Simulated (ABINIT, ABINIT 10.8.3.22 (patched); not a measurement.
## K2S (Fm-3m): changed settings of a GW run in ABINIT

What do changed inputs do to GW on K2S (Fm-3m)?

Calculated with ABINIT 10.8.3.22 (patched build); LDA and many-body steps on it, plane waves.

## Step 1: Set-up

Symmetry: Fm-3m, No. 225, cubic system. The conventional cell has a = 7.391 Å, b = 7.391 Å, c = 7.391 Å, α = 90.00°, β = 90.00°, γ = 90.00°. K has 4 S at 3.20 Å nearest. Nearest to S lie 8 K at 3.20 Å. Farther neighbours and most contacts between anions are not listed.

The cell and positions come from the Crystallography Open Database and are kept as given unless a step says otherwise.

## Step 2: Screening, 2×2×2 mesh, 88 bands, screening to 122.5 eV

This step: ABINIT 10.8.3.22 (patched build); RPA screening on LDA, plane waves, norm-conserving pseudopotentials.

The RPA dielectric matrix is built and inverted for each q.

Input file run.abi:

```
acell 3*1.0 Angstrom
rprim 
  -0.000000000000 3.695500000000 3.695500000000
  3.695500000000 -0.000000000000 3.695500000000
  3.695500000000 3.695500000000 -0.000000000000
ntypat 2
znucl 19 16
natom 3
typat 1 1 2
xred 
  0.250000000000 0.250000000000 0.250000000000
  0.750000000000 0.750000000000 0.750000000000
  0.000000000000 0.000000000000 0.000000000000
pp_dirpath "pseudos"
pseudos "K.upf, S.upf"
ecut 32
ngkpt 2 2 2
nshiftk 1
shiftk 0 0 0
kptopt 1
chksymbreak 0
istwfk *1
occopt 1
irdwfk 1
optdriver 3
nband 88
ecuteps 4.5
inclvkb 2
awtr 1
symchi 1
indata_prefix "in"
outdata_prefix "out"
tmpdata_prefix "tmp"
```

The run is started by

```console
> abinit run.abi > log
```

What it wrote:

```text
.Version 10.8.3.22 of ABINIT. v10.8.2 released Aug 2026.

 Symmetries : space group Fm -3 m (#225); Bravais cF (face-center cubic)
[... echo of the input left out ...]
== DATASET  1 ==================================================================
-   mpi_nproc: 1, omp_nthreads: -1 (-1 if OMP is not activated)

--- !DatasetInfo
iteration_state: {dtset: 1, }
dimensions: {natom: 3, nkpt: 3, mband: 88, nsppol: 1, nspinor: 1, nspden: 1, mpw: 5961, }
cutoff_energies: {ecut:  32.0, pawecutdg:  -1.0, }
electrons: {nelect:   2.40000000E+01, charge:   0.00000000E+00, occopt:   1.00000000E+00, tsmear:   1.00000000E-02, }

 SCREENING: Calculation of the susceptibility and dielectric matrices

 Based on a program developped by R.W. Godby, V. Olevano, G. Onida, and L. Reining.
 Incorporated in ABINIT by V. Olevano, G.-M. Rignanese, and M. Torrent.
.Using double precision arithmetic ; gwpc =  8

[... cell and pseudopotentials left out ...]
--------------------------------------------------------------------------------

 ==== K-mesh for the wavefunctions ====
 Number of points in the irreducible wedge :     3
[... list of points left out ...]
 Together with 48 symmetry operations and time-reversal symmetry
 yields     8 points in the full Brillouin Zone.

 ==== Q-mesh for the screening function ====
 Number of points in the irreducible wedge :     3
[... list of points left out ...]
 Together with 48 symmetry operations and time-reversal symmetry
 yields     8 points in the full Brillouin Zone.

 setmesh: FFT mesh size selected  =    36x   36x   36
          total number of points  =        46656

 vcoul_init : cutoff-mode = AUXILIARY_FUNCTION
 q-points for optical limit:   1
     1)      0.000010    0.000020    0.000030

- screening: taking advantage of time-reversal symmetry
- Maximum band index for partially occupied states nbvw = 12
- Remaining bands to be divided among processors   nbcw = 76
- Number of bands treated by each node ~76

 Number of electrons calculated from density =   24.0000; Expected =   24.0000
 average of density, n =  0.035234
 r_s =    1.8923
 omega_plasma =   18.1067 [eV]

 calculating chi0 at frequencies [eV] :
  1    0.000000E+00    0.000000E+00
  2    0.000000E+00    1.810665E+01

--------------------------------------------------------------------------------
  q-point number  1        q = ( 0.000000, 0.000000, 0.000000) [r.l.u.]
--------------------------------------------------------------------------------
[... chi0 elements left out ...]
 For q-point:  0.000010 0.000020 0.000030
  dielectric constant =   3.8567
  dielectric constant without local fields =   4.6950

  Average fulfillment of the sum rule on Im[epsilon] for q-point    1 :     59.15  [%]
[... wings left out ...]
  q-point number  2        q = ( 0.500000, 0.000000, 0.000000) [r.l.u.]
--------------------------------------------------------------------------------
[... chi0 elements left out ...]
  Average fulfillment of the sum rule on Im[epsilon] for q-point    2 :     65.67  [%]

 [... 1 further q-points ...]
```

It took 14 s on 1 MPI rank of Arm Neoverse V2, shared host; peak memory 0.31 GiB.

This step gave:

```yaml
eps_infinity_with_local_fields_on_this_mesh_along_the_program_s_q_direction: 3.857
the_same_without_local_fields: 4.695
plasma_frequency: 18.11 eV
plane_waves_in_the_screening_matrix: 331
```

Local fields lower ε∞ by 18 %. On a Γ-centred mesh this coarse the value itself is usually too large, while a short band sum pulls it down.

## Step 3: Base

The self-energy is evaluated for the states that the input lists, and the levels follow from it, in one-shot runs by the linearised quasiparticle equation.

This step: G0W0 on LDA, plane waves, norm-conserving pseudopotentials.

run.abi, as its differences from that of step 2:

```diff
@@ -24,8 +24,17 @@
 irdwfk 1
-optdriver 3
+optdriver 4
 nband 88
+gwcalctyp 0
+ecutsigx 32
+symsigma 1
+nkptgw 2
+kptgw 
+  0.5000000000 0.5000000000 0.0000000000
+  0.0000000000 0.0000000000 0.0000000000
+bdgw 
+  11 14
+  10 15
 ecuteps 4.5
-inclvkb 2
-awtr 1
-symchi 1
+irdscr 1
+ppmodel 1
 indata_prefix "in"
```

The run is started by

```console
> abinit run.abi > log
```

What it wrote:

```text
.Version 10.8.3.22 of ABINIT. v10.8.2 released Aug 2026.

 Symmetries : space group Fm -3 m (#225); Bravais cF (face-center cubic)
[... echo of the input left out ...]
== DATASET  1 ==================================================================
-   mpi_nproc: 1, omp_nthreads: -1 (-1 if OMP is not activated)

--- !DatasetInfo
iteration_state: {dtset: 1, }
dimensions: {natom: 3, nkpt: 3, mband: 88, nsppol: 1, nspinor: 1, nspden: 1, mpw: 5961, }
cutoff_energies: {ecut:  32.0, pawecutdg:  -1.0, }
electrons: {nelect:   2.40000000E+01, charge:   0.00000000E+00, occopt:   1.00000000E+00, tsmear:   1.00000000E-02, }

 SIGMA: Calculation of the GW corrections

 Based on a program developped by R.W. Godby, V. Olevano, G. Onida, and L. Reining.
 Incorporated in ABINIT by V. Olevano, G.-M. Rignanese, and M. Torrent.
.Using double precision arithmetic ; gwpc =  8

[... cell and pseudopotentials left out ...]
--------------------------------------------------------------------------------

 ==== K-mesh for the wavefunctions ====
 Number of points in the irreducible wedge :     3
[... list of points left out ...]
 Together with 48 symmetry operations and time-reversal symmetry
 yields     8 points in the full Brillouin Zone.

 ==== Q-mesh for screening function ====
 Number of points in the irreducible wedge :     3
[... list of points left out ...]
 Together with 48 symmetry operations and time-reversal symmetry
 yields     8 points in the full Brillouin Zone.

 vcoul_init : cutoff-mode = AUXILIARY_FUNCTION
 q-points for optical limit:   1
     1)      0.000010    0.000020    0.000030
 setmesh: FFT mesh size selected  =    54x   54x   54
          total number of points  =       157464

 Number of electrons calculated from density =   24.0000; Expected =   24.0000
 average of density, n =  0.035234
 r_s =    1.8923
 omega_plasma =   18.1067 [eV]

 === KS Band Gaps ===
  >>>> For spin  1
   Minimum direct gap =   2.3320 [eV], located at k-point      :   0.0000  0.0000  0.0000
   Fundamental gap    =   2.1188 [eV], Top of valence bands at :   0.5000  0.5000  0.0000
                                       Bottom of conduction at :   0.0000  0.0000  0.0000
 SIGMA fundamental parameters:
 PLASMON POLE MODEL  1
 number of plane-waves for SigmaX                 5961
 number of plane-waves for SigmaC and W            331
 number of plane-waves for wavefunctions          5961
 number of bands                                    88
 number of independent spin polarizations            1
 number of spinorial components                      1
 number of k-points in IBZ                           3
 number of q-points in IBZ                           3
 number of symmetry operations                      48
 number of k-points in BZ                            8
 number of q-points in BZ                            8
 number of frequencies for dSigma/dE                 9
 frequency step for dSigma/dE [eV]                0.25
 number of omega for Sigma on real axis              0
 max omega for Sigma on real axis  [eV]           0.00
 zcut for avoiding poles [eV]                     0.10

 EPSILON^-1 parameters (SCR file):
 dimension of the eps^-1 matrix on file            331
 dimension of the eps^-1 matrix used               331
 number of plane-waves for wavefunctions          5961
 number of bands                                    88
 number of q-points in IBZ                           3
 number of frequencies                               2
 number of real frequencies                          1
 number of imag frequencies                          1

 matrix elements of self-energy operator (all in [eV])

 Perturbative Calculation

--- !SelfEnergy_ee
iteration_state: {dtset: 1, }
kpoint     : [   0.500,    0.500,    0.000, ]
spin       : 1
KS_gap     :    3.294
QP_gap     :    4.924
Delta_QP_KS:    1.631
data: !SigmaeeData |
     Band     E0 <VxcDFT>   SigX SigC(E0)      Z dSigC/dE  Sig(E)    E-E0       E
       11   1.407 -12.001 -14.975   1.994   0.779  -0.284 -12.764  -0.763   0.644
       12   1.407 -12.001 -14.975   1.994   0.779  -0.284 -12.764  -0.763   0.644
       13   4.701  -6.412  -2.539  -2.838   0.838  -0.193  -5.545   0.868   5.568
       14   6.467  -8.851  -3.812  -3.063   0.829  -0.206  -7.213   1.638   8.105

--- !SelfEnergy_ee
iteration_state: {dtset: 1, }
kpoint     : [   0.000,    0.000,    0.000, ]
spin       : 1
KS_gap     :    2.332
QP_gap     :    3.954
Delta_QP_KS:    1.622
data: !SigmaeeData |
     Band     E0 <VxcDFT>   SigX SigC(E0)      Z dSigC/dE  Sig(E)    E-E0       E
       10   1.194 -11.601 -14.502   1.976   0.779  -0.283 -12.322  -0.722   0.472
       11   1.194 -11.601 -14.502   1.976   0.779  -0.283 -12.322  -0.722   0.472
       12   1.194 -11.601 -14.502   1.976   0.779  -0.283 -12.322  -0.722   0.472
       13   3.526  -6.862  -2.900  -2.883   0.834  -0.199  -5.962   0.901   4.427
       14   6.681  -9.293  -4.021  -3.028   0.828  -0.207  -7.434   1.859   8.540
       15   6.681  -9.293  -4.021  -3.028   0.828  -0.207  -7.434   1.859   8.540

== END DATASET(S) ==============================================================
================================================================================

 -outvars: echo values of variables after computation  --------
           etotal      0.0000000000E+00
            nband          88
             nkpt           3
          spgroup         225
 [... the other variables as echoed above ...]

 Calculation completed.
```

Elapsed: 16 s, on 1 MPI rank; peak memory 0.34 GiB.

This step gave:

| Item | Value |
| --- | --- |
| G0W0 gap on the points computed | 3.783 eV |
| starting gap on the mesh | 2.119 eV |
| k of the valence top | 0.5, 0.5, 0 |
| k of the conduction bottom | 0, 0, 0 |
| Z at the valence top | 0.779 |
| Z at the conduction bottom | 0.834 |
| least direct G0W0 gap on the computed points | 3.955 eV |

The gap on the mesh goes from 2.12 eV to 3.78 eV, a correction of +1.66 eV.

## Step 4: Coulomb singularity

run.abi, as its differences from that of step 3:

```diff
@@ -39,2 +39,3 @@
 ppmodel 1
+gw_icutcoul 3
 indata_prefix "in"
```

The run is started by

```console
> abinit run.abi > log
```

What it wrote:

```text
.Version 10.8.3.22 of ABINIT. v10.8.2 released Aug 2026.

 Symmetries : space group Fm -3 m (#225); Bravais cF (face-center cubic)
[... echo of the input left out ...]
== DATASET  1 ==================================================================
-   mpi_nproc: 1, omp_nthreads: -1 (-1 if OMP is not activated)

--- !DatasetInfo
iteration_state: {dtset: 1, }
dimensions: {natom: 3, nkpt: 3, mband: 88, nsppol: 1, nspinor: 1, nspden: 1, mpw: 5961, }
cutoff_energies: {ecut:  32.0, pawecutdg:  -1.0, }
electrons: {nelect:   2.40000000E+01, charge:   0.00000000E+00, occopt:   1.00000000E+00, tsmear:   1.00000000E-02, }

 SIGMA: Calculation of the GW corrections

 Based on a program developped by R.W. Godby, V. Olevano, G. Onida, and L. Reining.
 Incorporated in ABINIT by V. Olevano, G.-M. Rignanese, and M. Torrent.
.Using double precision arithmetic ; gwpc =  8

[... cell and pseudopotentials left out ...]
--------------------------------------------------------------------------------

 ==== K-mesh for the wavefunctions ====
 Number of points in the irreducible wedge :     3
[... list of points left out ...]
 Together with 48 symmetry operations and time-reversal symmetry
 yields     8 points in the full Brillouin Zone.

 ==== Q-mesh for screening function ====
 Number of points in the irreducible wedge :     3
[... list of points left out ...]
 Together with 48 symmetry operations and time-reversal symmetry
 yields     8 points in the full Brillouin Zone.

 vcoul_init : cutoff-mode = CRYSTAL
 q-points for optical limit:   1
     1)      0.000010    0.000020    0.000030
 setmesh: FFT mesh size selected  =    54x   54x   54
          total number of points  =       157464

 Number of electrons calculated from density =   24.0000; Expected =   24.0000
[...]
number of omega for Sigma on real axis              0
 max omega for Sigma on real axis  [eV]           0.00
 zcut for avoiding poles [eV]                     0.10

 EPSILON^-1 parameters (SCR file):
 dimension of the eps^-1 matrix on file            331
 dimension of the eps^-1 matrix used               331
 number of plane-waves for wavefunctions          5961
 number of bands                                    88
 number of q-points in IBZ                           3
 number of frequencies                               2
 number of real frequencies                          1
 number of imag frequencies                          1

 matrix elements of self-energy operator (all in [eV])

 Perturbative Calculation

--- !SelfEnergy_ee
iteration_state: {dtset: 1, }
kpoint     : [   0.500,    0.500,    0.000, ]
spin       : 1
KS_gap     :    3.294
QP_gap     :    4.912
Delta_QP_KS:    1.619
data: !SigmaeeData |
     Band     E0 <VxcDFT>   SigX SigC(E0)      Z dSigC/dE  Sig(E)    E-E0       E
       11   1.407 -12.001 -14.892   1.963   0.780  -0.282 -12.725  -0.724   0.683
       12   1.407 -12.001 -14.892   1.963   0.780  -0.282 -12.725  -0.724   0.683
       13   4.701  -6.412  -2.539  -2.808   0.840  -0.191  -5.517   0.895   5.596
[...]
--- !SelfEnergy_ee
iteration_state: {dtset: 1, }
kpoint     : [   0.000,    0.000,    0.000, ]
spin       : 1
KS_gap     :    2.332
QP_gap     :    3.942
Delta_QP_KS:    1.610
data: !SigmaeeData |
     Band     E0 <VxcDFT>   SigX SigC(E0)      Z dSigC/dE  Sig(E)    E-E0       E
[...]
14   6.681  -9.293  -4.021  -2.997   0.830  -0.205  -7.405   1.888   8.569
       15   6.681  -9.293  -4.021  -2.997   0.830  -0.205  -7.405   1.888   8.569

== END DATASET(S) ==============================================================
================================================================================

 -outvars: echo values of variables after computation  --------
           etotal      0.0000000000E+00
            nband          88
             nkpt           3
          spgroup         225
 [... the other variables as echoed above ...]

 Calculation completed.
```

Elapsed: 16 s, on 1 MPI rank; peak memory 0.34 GiB.

This step gave:

```
G0W0 gap on the points computed              : 3.771 eV
starting gap on the mesh                     : 2.119 eV
k of the valence top                         : 0.5, 0.5, 0
k of the conduction bottom                   : 0, 0, 0
Z at the valence top                         : 0.78
Z at the conduction bottom                   : 0.836
least direct G0W0 gap on the computed points : 3.942 eV
```

Against G0W0 in ABINIT (2×2×2 mesh, 88 bands, screening to 122.5 eV, Godby-Needs plasmon pole), the gap moves by −0.012 eV.

## Step 5: The runs together

Times are wall times on 1 MPI rank of Arm Neoverse V2, shared host, good to a factor of about two. A run's time includes the screening step that it read.

```tsv
run	mesh	bands	screening cutoff (eV)	DFT gap (eV)	gap on the mesh (eV)	direct (eV)	ε∞ used	time
base	2×2×2	88	122.5	2.119	3.783	3.955	3.86	30 s
Coulomb singularity	2×2×2	88	122.5	2.119	3.771	3.942	3.86	30 s
```

## Step 6: Summary of results

| Item | Value |
| --- | --- |
| base | 3.783 eV |
| Coulomb singularity | 3.771 eV |
| known limits | not at the basis limit; coarse k mesh |

Coulomb singularity: −0.012 eV against base (keys changed: gw_icutcoul). Bands and cutoff are finite, so the gap is not at the basis limit. The miss can reach some tenths of an eV and take either sign; the mesh is an error of its own. In the G0W0 runs levels were corrected at 2 k points alone, so a gap called «on the mesh» is the least over those, and an edge elsewhere would be missed. The 2×2×2 mesh is coarse for this cell, which bears on the long-range parts of exchange and screening.

[Paths, hosts, dates, memory and timing lines, banners, echoed tables and standing remarks are left out of the program output.]

[Logs are printed without paths, hosts, clocks, repeated set-up lines and the standing remarks that a program may print on its own settings, such as how far it seeks lower states.]

[Runs of the session that timed out or met a known fault of the program may be left out.]

[Hosts, paths, dates, database ids (printed as entryN), source tags and the programs' standing remarks are cut or masked in the printed files.]

[G0W0 gaps are taken among the corrected bands and points alone; a level outside them can change the order at an edge.]

[Where the unnamed code stands beside ABINIT at settings called matched, ABINIT's density can come from a denser mesh and the files from another edition; pairs whose starting gaps differed by over 0.03 eV were left out, so agreement reads better than it is.]
